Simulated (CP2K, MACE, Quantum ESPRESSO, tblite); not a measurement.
# Bulk modulus two ways: I4/m (COD entry) Ti5Te4, size series (72 atoms), QE, PBE

The cell holds 72 atoms (40 Ti and 32 Te). Recipe: I4/m (COD entry) Ti5Te4 (cell 10.16, 10.16, 3.772, 90, 90, 90), 1 x 1 x 4 conventional cells; every coordinate displaced by a Gaussian of 0.05 Å. Then the atoms were relaxed with MACE MPA-0 medium in the fixed cell.

Calculated with Quantum ESPRESSO 7.5: PBE; plane waves, SSSP efficiency, 60/480 Ry; k-points Γ. The cell is scaled evenly by ±3 % in volume, with fractional positions held.

```
volume (Å³/atom)  energy less the middle row's (meV/atom)  pressure (GPa)
          20.999                                    8.166           3.574
          21.649                                    0.000           0.513
          22.298                                    3.331          -2.096
```

Task: Find the bulk modulus at the middle volume from the pressures and from the energies, and check the printed pressure against the slope of the energy (1 meV/Å³ = 0.16022 GPa).

Worked:

The step is h = 0.6495 Å³. From pressures: B = −V dP/dV = 21.649 × (3.574 − (-2.096)) / (2 × 0.6495) = 94.5 GPa.

From energies: B = V d²E/dV² = 21.649 × (8.166 + (3.331)) / 0.6495² = 590.1 meV/Å³ = 94.5 GPa.

Slope: P = −dE/dV = −(3.331 − (8.166)) / (2 × 0.6495) = 3.72 meV/Å³ = 0.60 GPa, against 0.51 GPa printed.

The two moduli agree within 0 %.

A central difference over ±3 % overstates P by about B(1 + B′)(0.03)²/6, some 0.07 GPa for B′ = 4.

Limits: three points, a static cell at zero temperature, the cell shape held; the modulus is that at 0.5 GPa, not at zero pressure.

Wall times in the study that this comes from, which may hold more runs than are used here (Ti5Te4, 72 atoms), on shared hosts:

| program | run | level | k-mesh | hardware | runs | wall time |
| --- | --- | --- | --- | --- | --- | --- |
| Quantum ESPRESSO's pw.x | SCF | PBE | 1×1×1 | 4 MPI ranks of Arm Neoverse V1 | 3 | 7.9 to 8.2 min each |

[Logs are printed without paths, hosts, clocks, repeated set-up lines and the standing remarks that a program may print on its own settings, such as how far it seeks lower states.]

[Hosts, paths, dates, database ids (printed as entryN), source tags and the programs' standing remarks are cut or masked in the printed files.]
